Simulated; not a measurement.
# SiC (Moissanite 3C) under uniaxial strain along [110], part 2 of 3

How do the gap, the valleys and the masses of SiC (Moissanite 3C) change under stress along [110]? The cell was relaxed beforehand at this level; its volume lies 0.1 % under that of the starting entry.

DFT r2SCAN, scalar-relativistic, plane waves, PAW; PAW set soft_1.

So far, gap on the ground-state mesh (eV): step 2 (tighter thresholds) 1.71; step 4 (band edges, strain +0 %) 1.71; step 6 (band edges, strain -0.5 %) 1.66; step 8 (band edges, strain +0.5 %) 1.66.

**10. Band edges, strain -1 %**

Input file input.yaml:

```yaml
crystal:
  lattice:
    - [-0.0101995963, 2.1667476042, 2.1857996699]
    - [2.1667476042, -0.0101995963, 2.1857996699]
    - [2.1565480079, 2.1565480079, 0.0]
  atoms:
    - { symbol: Si, position: [0.0004286361, 0.0004286361, -0.0004286361] }
    - { symbol: C, position: [0.7495713639, 0.7495713639, 0.7504286361] }
kpoints:
  mp_grid: { grid: [8, 8, 8] }
hamiltonian:
  xc: r2scan
  pseudopotentials: { kind: paw, paw: { folder: soft_1 } }
scf:
  occupations: { method: gaussian, width: 0.01 }
  n_extra_bands: 8
output:
  eigenvalues: true
  eigenstates:
    kpoints:
      - [0.0, 0.5, 0.5]
      - [-1.2987e-05, 0.502758789, 0.502745802]
      - [0.002758789, 0.499987013, 0.502745802]
      - [0.002783047, 0.502783047, 0.5]
      - [0.001941575, 0.501941575, 0.503883151]
      - [-0.001959941, 0.501959941, 0.5]
      - [0.001958728, 0.503918669, 0.501941575]
      - [-0.001977094, 0.499982847, 0.501941575]
      [... 204 more points cut here ...]
checkpoint:
  read: start.run
  write: ck
  compress: false
  write_wavefunctions: false
  write_every: 100000
```

On the command line:

```sh
> dft run input.yaml --threads 4 --pin off --max-ram 9216MiB --backend cpu --events-out ev --progress --plain --runs-dir out
```

Numbers of over 12 decimals in the logs are rounded to 6 here.

Log:

```text
[...]
Crystal: 2 atoms, lattice volume = 20.523 Å³
Basis set: ecut = 500 eV, 531 PW (Γ), exchange–correlation on 96×96×96 points (64 copies of the dense FFT grid, shifted against one another)
Bands: 12, of which v1, the nominal top of the filled ones, is band 4 counted from 1 (3 counted from 0)
Symmetry: 4 space group operations
[...]
k-points: 95 of 512 (time reversal used)
[...]
Fermi energy:    10.342378 eV
[...]
--- Band table (eV; the first three rows and the last of 95) ---
  k-point 0: bands = [-6.7829, 9.4260, 9.4420, 9.5382, 16.3323, 17.2583, 17.4143, 17.4734, ... 4 higher]
  k-point 1: bands = [-6.4631, 7.9610, 9.2365, 9.2409, 16.5062, 17.6503, 17.7785, 18.1192, ... 4 higher]
  k-point 2: bands = [-5.5301, 5.0221, 8.7878, 8.8226, 16.0173, 17.9589, 17.9668, 19.7305, ... 4 higher]
  k-point 94: bands = [-1.7039, 1.3098, 6.0933, 6.2669, 11.2255, 14.4322, 24.6693, 24.6966, ... 4 higher]
[key lines of the parts left out:]
SCF converged after 2 iterations
Free energy (F): -891.326125 eV
```

It took 3 s on 4 threads of Intel Xeon at 2.70GHz, shared host; peak memory 0.37 GiB; 10 s of CPU time.

Principal masses from central differences at 0.008 and 0.03 1/Å; none where several bands meet, where no mass tensor could be fitted or where the gap at the point is too small for a parabola; further search points (duplicates, points on the flank of a listed extremum, points without a mass tensor) are left out. Band extrema:

```tsv
band	point	k1	k2	k3	valleys in the zone	degeneracy	E - E_VBM (eV)	direct gap there (eV)	m1 (m_e)	m2 (m_e)	m3 (m_e)	DOS mass of one valley (m_e)	conductivity mass (m_e)	non-parabolicity (1/eV)
conduction	X	0	0.5	0.5	2	1	1.609	5.059	0.225	0.228	0.634	0.319	0.288	-
conduction	X	0.5	0.5	0	1	1	1.687	4.959	0.212	0.236	0.649	0.319	0.286	-
valence	Γ	0	0	0	1	1	0	6.794	0.224	0.587	15	1.25	0.481	-
```

The gap is 1.609 eV, -102 meV against the first member of the series.

**11. Cell, strain +1 %**

The cell differs from the one that the last finished run ended in (c 3.050 → 3.111 Å, α 60.3 → 59.7°, β 60.3 → 59.7°; other edges change by under 0.2 %).

input.yaml, the sections that differ from step 10:

```yaml
crystal:
  lattice:
    - [0.0102190302, 2.1898956041, 2.1707546665]
    - [2.1898956041, 0.0102190302, 2.1707546665]
    - [2.2001146343, 2.2001146343, 0.0]
  atoms:
    - { symbol: Si, position: [0.0, 0.0, 0.0] }
    - { symbol: C, position: [0.75, 0.75, 0.75] }
scf:
  occupations: { method: gaussian, width: 0.02 }
output:
  forces: true
  stress: true
  eigenvalues: true
relax:
  adjacent_minimum: "off"
  f_tol: 0.001
  max_steps: 60
# kpoints, hamiltonian: as in step 10
# checkpoint: removed
```

Log:

```text
[...]
Crystal: 2 atoms, lattice volume = 20.820 Å³
Basis set: ecut = 500 eV, 531 PW (Γ), exchange–correlation on 96×96×96 points (64 copies of the dense FFT grid, shifted against one another)
Bands: 8, of which v1, the nominal top of the filled ones, is band 4 counted from 1 (3 counted from 0)
Symmetry: 4 space group operations
[...]
-0.000000      -0.000000      -0.000126
  P = ⅓ Tr σ = -1.5886 GPa (-15.886 kbar)
--- Band table (eV; the first three rows and the last of 95) ---
[...]
--- Relaxed structure (4 steps of the walk, 4 accepted, 0 SCFs on fresh bases) ---
  F+E_penalty+E_count = -891.32624211 eV   max|allowed force component| = 1.801e-4 eV/Å
  atoms:
    - { symbol: Si, position: [-0.000402796, -0.000402796, 0.000402796] }
    - { symbol: C, position: [0.750403, 0.750403, 0.749597] }
[key lines of the parts left out:]
SCF converged after 2 iterations
Free energy (F): -891.326242 eV
Fermi energy:    10.136541 eV
```

Wall time 7.9 s (4 threads); peak memory 0.42 GiB.

With a free strain of +0.06 % and -0.35 %, built into this cell, the stress on the free axes is gone.

**12. Band edges, strain +1 %**

Input file input.yaml:

```yaml
crystal:
  lattice:
    - [0.0102190302, 2.1898956041, 2.1707546665]
    - [2.1898956041, 0.0102190302, 2.1707546665]
    - [2.2001146343, 2.2001146343, 0.0]
  atoms:
    - { symbol: Si, position: [-0.0004027955, -0.0004027955, 0.0004027955] }
    - { symbol: C, position: [0.7504027955, 0.7504027955, 0.7495972045] }
kpoints:
  mp_grid: { grid: [8, 8, 8] }
hamiltonian:
  xc: r2scan
  pseudopotentials: { kind: paw, paw: { folder: soft_1 } }
scf:
  occupations: { method: gaussian, width: 0.01 }
  n_extra_bands: 8
output:
  eigenvalues: true
  eigenstates:
    kpoints:
      - [0.0, 0.5, 0.5]
      - [1.3011e-05, 0.502788262, 0.502801273]
      - [0.002788262, 0.500013011, 0.502801273]
      - [0.002763891, 0.502763891, 0.5]
      - [0.001980799, 0.501980799, 0.503961598]
      - [-0.001962398, 0.501962398, 0.5]
      - [0.001963566, 0.503925965, 0.501980799]
      - [-0.001945165, 0.500017233, 0.501980799]
      [... 151 more points cut here ...]
checkpoint:
  read: start.run
  write: ck
  compress: false
  write_wavefunctions: false
  write_every: 100000
```

Log:

```text
[...]
Crystal: 2 atoms, lattice volume = 20.820 Å³
Basis set: ecut = 500 eV, 531 PW (Γ), exchange–correlation on 96×96×96 points (64 copies of the dense FFT grid, shifted against one another)
Bands: 12, of which v1, the nominal top of the filled ones, is band 4 counted from 1 (3 counted from 0)
Symmetry: 4 space group operations
[...]
k-points: 95 of 512 (time reversal used)
[...]
Fermi energy:    10.136541 eV
[...]
--- Band table (eV; the first three rows and the last of 95) ---
  k-point 0: bands = [-6.8484, 9.2258, 9.3116, 9.3284, 15.9751, 16.9928, 17.0920, 17.1985, ... 4 higher]
  k-point 1: bands = [-6.5368, 7.7034, 9.0965, 9.0974, 16.3015, 17.4074, 17.5505, 17.6222, ... 4 higher]
  k-point 2: bands = [-5.6286, 4.7846, 8.6594, 8.6965, 15.8278, 17.7328, 17.7529, 19.3370, ... 4 higher]
  k-point 94: bands = [-1.7450, 1.3259, 5.8143, 5.9796, 10.9446, 13.9849, 24.2576, 24.2904, ... 4 higher]
[key lines of the parts left out:]
SCF converged after 2 iterations
Free energy (F): -891.326242 eV
```

Run time: 2.5 s. Hardware: 4 threads; peak memory 0.37 GiB.

Principal masses from central differences at 0.008 and 0.03 1/Å; none where several bands meet, where no mass tensor could be fitted or where the gap at the point is too small for a parabola; none for the valence maximum, since another band lies close below it and the curvature changes within a few kT or between the two step lengths. Band extrema:

```tsv
band	point	k1	k2	k3	valleys in the zone	degeneracy	E - E_VBM (eV)	direct gap there (eV)	m1 (m_e)	m2 (m_e)	m3 (m_e)	DOS mass of one valley (m_e)	conductivity mass (m_e)	non-parabolicity (1/eV)
conduction	X	0	0.5	0.5	2	1	1.703	5.03	0.224	0.227	0.648	0.32	0.288	-
conduction	X	0.5	0.5	0	1	1	1.616	4.965	0.216	0.242	0.634	0.321	0.29	-
valence	Γ	0	0	0	1	1	0	6.647	-	-	-	-	-	-
```

The gap is 1.616 eV, -94 meV against the first member of the series.

**13. Cell, strain -1.5 %**

The cell differs from the one that the last finished run ended in (a 3.083 → 3.076 Å, b 3.083 → 3.076 Å, c 3.111 → 3.034 Å, α 59.7 → 60.4°, β 59.7 → 60.4°).

input.yaml, the sections that differ from step 12:

```yaml
crystal:
  lattice:
    - [-0.0153043749, 2.1609607262, 2.1894792252]
    - [2.1609607262, -0.0153043749, 2.1894792252]
    - [2.1456563513, 2.1456563513, 0.0]
  atoms:
    - { symbol: Si, position: [0.0, 0.0, 0.0] }
    - { symbol: C, position: [0.75, 0.75, 0.75] }
scf:
  occupations: { method: gaussian, width: 0.02 }
output:
  forces: true
  stress: true
  eigenvalues: true
relax:
  adjacent_minimum: "off"
  f_tol: 0.001
  max_steps: 60
# kpoints, hamiltonian: as in step 12
# checkpoint: removed
```

Log:

```text
[...]
Crystal: 2 atoms, lattice volume = 20.448 Å³
Basis set: ecut = 500 eV, 531 PW (Γ), exchange–correlation on 96×96×96 points (64 copies of the dense FFT grid, shifted against one another)
Bands: 8, of which v1, the nominal top of the filled ones, is band 4 counted from 1 (3 counted from 0)
Symmetry: 4 space group operations
[...]
0.000000       0.000000       0.002377
  P = ⅓ Tr σ = 2.5504 GPa (25.504 kbar)
--- Band table (eV; the first three rows and the last of 95) ---
[...]
--- Relaxed structure (4 steps of the walk, 4 accepted, 0 SCFs on fresh bases) ---
  F+E_penalty+E_count = -891.32202673 eV   max|allowed force component| = 2.685e-4 eV/Å
  atoms:
    - { symbol: Si, position: [0.00065322, 0.00065322, -0.00065322] }
    - { symbol: C, position: [0.749347, 0.749347, 0.750653] }
[key lines of the parts left out:]
SCF converged after 2 iterations
Free energy (F): -891.322027 eV
Fermi energy:    10.400078 eV
```

Elapsed: 6.8 s, on 4 threads; peak memory 0.41 GiB; 22 s of CPU time.

With a free strain of -0.10 % and +0.51 %, built into this cell, the stress on the free axes is gone.

**14. Band edges, strain -1.5 %**

Input file input.yaml:

```yaml
crystal:
  lattice:
    - [-0.0153043749, 2.1609607262, 2.1894792252]
    - [2.1609607262, -0.0153043749, 2.1894792252]
    - [2.1456563513, 2.1456563513, 0.0]
  atoms:
    - { symbol: Si, position: [0.0006532202, 0.0006532202, -0.0006532202] }
    - { symbol: C, position: [0.7493467798, 0.7493467798, 0.7506532202] }
kpoints:
  mp_grid: { grid: [8, 8, 8] }
hamiltonian:
  xc: r2scan
  pseudopotentials: { kind: paw, paw: { folder: soft_1 } }
scf:
  occupations: { method: gaussian, width: 0.01 }
  n_extra_bands: 8
output:
  eigenvalues: true
  eigenstates:
    kpoints:
      - [0.0, 0.5, 0.5]
      - [-1.9486e-05, 0.502751421, 0.502731935]
      - [0.002751421, 0.499980514, 0.502731935]
      - [0.002787732, 0.502787732, 0.5]
      - [0.001931769, 0.501931769, 0.503863539]
      - [-0.001959327, 0.501959327, 0.5]
      - [0.001957445, 0.503916772, 0.501931769]
      - [-0.001985003, 0.499974324, 0.501931769]
      [... 204 more points cut here ...]
checkpoint:
  read: start.run
  write: ck
  compress: false
  write_wavefunctions: false
  write_every: 100000
```

Log:

```text
[...]
Crystal: 2 atoms, lattice volume = 20.448 Å³
Basis set: ecut = 500 eV, 531 PW (Γ), exchange–correlation on 96×96×96 points (64 copies of the dense FFT grid, shifted against one another)
Bands: 12, of which v1, the nominal top of the filled ones, is band 4 counted from 1 (3 counted from 0)
Symmetry: 4 space group operations
[...]
k-points: 95 of 512 (time reversal used)
[...]
Fermi energy:    10.400146 eV
[...]
--- Band table (eV; the first three rows and the last of 95) ---
  k-point 0: bands = [-6.7657, 9.4510, 9.4745, 9.6228, 16.3952, 17.2743, 17.5275, 17.6010, ... 4 higher]
  k-point 1: bands = [-6.4439, 8.0281, 9.2716, 9.2807, 16.5478, 17.6762, 17.8689, 18.2655, ... 4 higher]
  k-point 2: bands = [-5.5043, 5.0853, 8.8130, 8.8640, 16.0645, 18.0124, 18.0207, 19.8351, ... 4 higher]
  k-point 94: bands = [-1.6931, 1.3069, 6.1222, 6.3861, 11.2927, 14.5537, 24.7703, 24.8089, ... 4 higher]
[key lines of the parts left out:]
SCF converged after 2 iterations
Free energy (F): -891.322027 eV
```

Run time: 2.7 s. Hardware: 4 threads; peak memory 0.37 GiB.

Principal masses from central differences at 0.008 and 0.03 1/Å; none where several bands meet, where no mass tensor could be fitted or where the gap at the point is too small for a parabola; further search points (duplicates, points on the flank of a listed extremum, points without a mass tensor) are left out. Band extrema:

```tsv
band	point	k1	k2	k3	valleys in the zone	degeneracy	E - E_VBM (eV)	direct gap there (eV)	m1 (m_e)	m2 (m_e)	m3 (m_e)	DOS mass of one valley (m_e)	conductivity mass (m_e)	non-parabolicity (1/eV)
conduction	X	0	0.5	0.5	2	1	1.555	5.062	0.224	0.229	0.631	0.319	0.288	-
conduction	X	0.5	0.5	0	1	1	1.67	4.907	0.206	0.242	0.653	0.319	0.285	-
valence	Γ	0	0	0	1	1	0	6.772	0.224	0.594	16	1.29	0.483	-
```

The gap is 1.555 eV, -156 meV against the first member of the series.

**15. Cell, strain +1.5 %**

The cell differs from the one that the last finished run ended in (a 3.076 → 3.085 Å, b 3.076 → 3.085 Å, c 3.034 → 3.127 Å, α 60.4 → 59.5°, β 60.4 → 59.5°).

input.yaml, the sections that differ from step 14:

```yaml
crystal:
  lattice:
    - [0.0153299439, 2.195676347, 2.1669494436]
    - [2.195676347, 0.0153299439, 2.1669494436]
    - [2.2110062909, 2.2110062909, 0.0]
  atoms:
    - { symbol: Si, position: [0.0, 0.0, 0.0] }
    - { symbol: C, position: [0.75, 0.75, 0.75] }
scf:
  occupations: { method: gaussian, width: 0.02 }
output:
  forces: true
  stress: true
  eigenvalues: true
relax:
  adjacent_minimum: "off"
  f_tol: 0.001
  max_steps: 60
# kpoints, hamiltonian: as in step 14
# checkpoint: removed
```

Log:

```text
[...]
Crystal: 2 atoms, lattice volume = 20.893 Å³
Basis set: ecut = 500 eV, 535 PW (Γ), exchange–correlation on 96×96×96 points (64 copies of the dense FFT grid, shifted against one another)
Bands: 8, of which v1, the nominal top of the filled ones, is band 4 counted from 1 (3 counted from 0)
Symmetry: 4 space group operations
[...]
0.000000       0.000000      -0.001784
  P = ⅓ Tr σ = -2.3509 GPa (-23.509 kbar)
--- Band table (eV; the first three rows and the last of 95) ---
[...]
--- Relaxed structure (4 steps of the walk, 4 accepted, 0 SCFs on fresh bases) ---
  F+E_penalty+E_count = -891.32244003 eV   max|allowed force component| = 2.403e-4 eV/Å
  atoms:
    - { symbol: Si, position: [-0.000594215, -0.000594215, 0.000594215] }
    - { symbol: C, position: [0.750594, 0.750594, 0.749406] }
[key lines of the parts left out:]
SCF converged after 2 iterations
Free energy (F): -891.322440 eV
Fermi energy:    10.087947 eV
```

It took 7.2 s on 4 threads; peak memory 0.41 GiB; 24 s of CPU time.

With a free strain of +0.09 % and -0.52 %, built into this cell, the stress on the free axes is gone.

**16. Band edges, strain +1.5 %**

Input file input.yaml:

```yaml
crystal:
  lattice:
    - [0.0153299439, 2.195676347, 2.1669494436]
    - [2.195676347, 0.0153299439, 2.1669494436]
    - [2.2110062909, 2.2110062909, 0.0]
  atoms:
    - { symbol: Si, position: [-0.0005942148, -0.0005942148, 0.0005942148] }
    - { symbol: C, position: [0.7505942148, 0.7505942148, 0.7494057852] }
kpoints:
  mp_grid: { grid: [8, 8, 8] }
hamiltonian:
  xc: r2scan
  pseudopotentials: { kind: paw, paw: { folder: soft_1 } }
scf:
  occupations: { method: gaussian, width: 0.01 }
  n_extra_bands: 8
output:
  eigenvalues: true
  eigenstates:
    kpoints:
      - [0.0, 0.5, 0.5]
      - [1.9519e-05, 0.502795622, 0.502815141]
      - [0.002795622, 0.500019519, 0.502815141]
      - [0.002759046, 0.502759046, 0.5]
      - [0.001990605, 0.501990605, 0.50398121]
      - [-0.001963001, 0.501963001, 0.5]
      - [0.001964742, 0.503927743, 0.501990605]
      - [-0.001937138, 0.500025863, 0.501990605]
      [... 151 more points cut here ...]
checkpoint:
  read: start.run
  write: ck
  compress: false
  write_wavefunctions: false
  write_every: 100000
```

Log:

```text
[...]
Crystal: 2 atoms, lattice volume = 20.893 Å³
Basis set: ecut = 500 eV, 535 PW (Γ), exchange–correlation on 96×96×96 points (64 copies of the dense FFT grid, shifted against one another)
Bands: 12, of which v1, the nominal top of the filled ones, is band 4 counted from 1 (3 counted from 0)
Symmetry: 4 space group operations
[...]
k-points: 95 of 512 (time reversal used)
[...]
Fermi energy:    10.087948 eV
[...]
--- Band table (eV; the first three rows and the last of 95) ---
  k-point 0: bands = [-6.8641, 9.1538, 9.2788, 9.3043, 15.8625, 16.8794, 17.0405, 17.1845, ... 4 higher]
  k-point 1: bands = [-6.5545, 7.6419, 9.0615, 9.0647, 16.2387, 17.3015, 17.5263, 17.5323, ... 4 higher]
  k-point 2: bands = [-5.6521, 4.7287, 8.6192, 8.6757, 15.7801, 17.6681, 17.7035, 19.2463, ... 4 higher]
  k-point 94: bands = [-1.7550, 1.3309, 5.7070, 5.9517, 10.8716, 13.8826, 24.1502, 24.2014, ... 4 higher]
[key lines of the parts left out:]
SCF converged after 2 iterations
Free energy (F): -891.322440 eV
```

Run time: 3.9 s. Hardware: 4 threads; peak memory 0.37 GiB; 13 s of CPU time.

Principal masses from central differences at 0.008 and 0.03 1/Å; none where several bands meet, where no mass tensor could be fitted or where the gap at the point is too small for a parabola; none for the valence maximum, since another band lies close below it and the curvature changes within a few kT or between the two step lengths. Band extrema:

```tsv
band	point	k1	k2	k3	valleys in the zone	degeneracy	E - E_VBM (eV)	direct gap there (eV)	m1 (m_e)	m2 (m_e)	m3 (m_e)	DOS mass of one valley (m_e)	conductivity mass (m_e)	non-parabolicity (1/eV)
conduction	X	0	0.5	0.5	2	1	1.7	5.02	0.223	0.227	0.652	0.321	0.288	-
conduction	X	0.5	0.5	0	1	1	1.567	4.92	0.212	0.251	0.63	0.322	0.291	-
valence	Γ	0	0	0	1	1	0	6.558	-	-	-	-	-	-
```

The gap is 1.567 eV, -143 meV against the first member of the series.

**17. Cell, strain -2 %**

The cell differs from the one that the last finished run ended in (a 3.085 → 3.075 Å, b 3.085 → 3.075 Å, c 3.127 → 3.019 Å, α 59.5 → 60.6°, β 59.5 → 60.6°).

input.yaml, the sections that differ from step 16:

```yaml
crystal:
  lattice:
    - [-0.0204047254, 2.1551694201, 2.1931435871]
    - [2.1551694201, -0.0204047254, 2.1931435871]
    - [2.1347646947, 2.1347646947, 0.0]
  atoms:
    - { symbol: Si, position: [0.0, 0.0, 0.0] }
    - { symbol: C, position: [0.75, 0.75, 0.75] }
scf:
  occupations: { method: gaussian, width: 0.02 }
output:
  forces: true
  stress: true
  eigenvalues: true
relax:
  adjacent_minimum: "off"
  f_tol: 0.001
  max_steps: 60
# kpoints, hamiltonian: as in step 16
# checkpoint: removed
```

Log:

```text
[...]
Crystal: 2 atoms, lattice volume = 20.371 Å³
Basis set: ecut = 500 eV, 531 PW (Γ), exchange–correlation on 96×96×96 points (64 copies of the dense FFT grid, shifted against one another)
Bands: 8, of which v1, the nominal top of the filled ones, is band 4 counted from 1 (3 counted from 0)
Symmetry: 4 space group operations
[...]
-0.000000      -0.000000       0.004873
  P = ⅓ Tr σ = 3.4478 GPa (34.478 kbar)
--- Band table (eV; the first three rows and the last of 95) ---
[...]
--- Relaxed structure (4 steps of the walk, 4 accepted, 0 SCFs on fresh bases) ---
  F+E_penalty+E_count = -891.31619950 eV   max|allowed force component| = 3.628e-4 eV/Å
  atoms:
    - { symbol: Si, position: [0.000883947, 0.000883947, -0.000883947] }
    - { symbol: C, position: [0.749116, 0.749116, 0.750884] }
[key lines of the parts left out:]
SCF converged after 2 iterations
Free energy (F): -891.316200 eV
Fermi energy:    10.459546 eV
```

The job ended after 7.6 s (4 threads; peak memory 0.42 GiB; 25 s of CPU time).

With a free strain of -0.13 % and +0.68 %, built into this cell, the stress on the free axes is gone.

(Part 2 of 3 ends here.)

[Launcher and loader lines and one remark on files are left out of these logs.]

[Logs are printed without paths, hosts, clocks, repeated set-up lines and the standing remarks that a program may print on its own settings, such as how far it seeks lower states.]

[Hosts, paths, dates, database ids (printed as entryN), source tags and the programs' standing remarks are cut or masked in the printed files.]
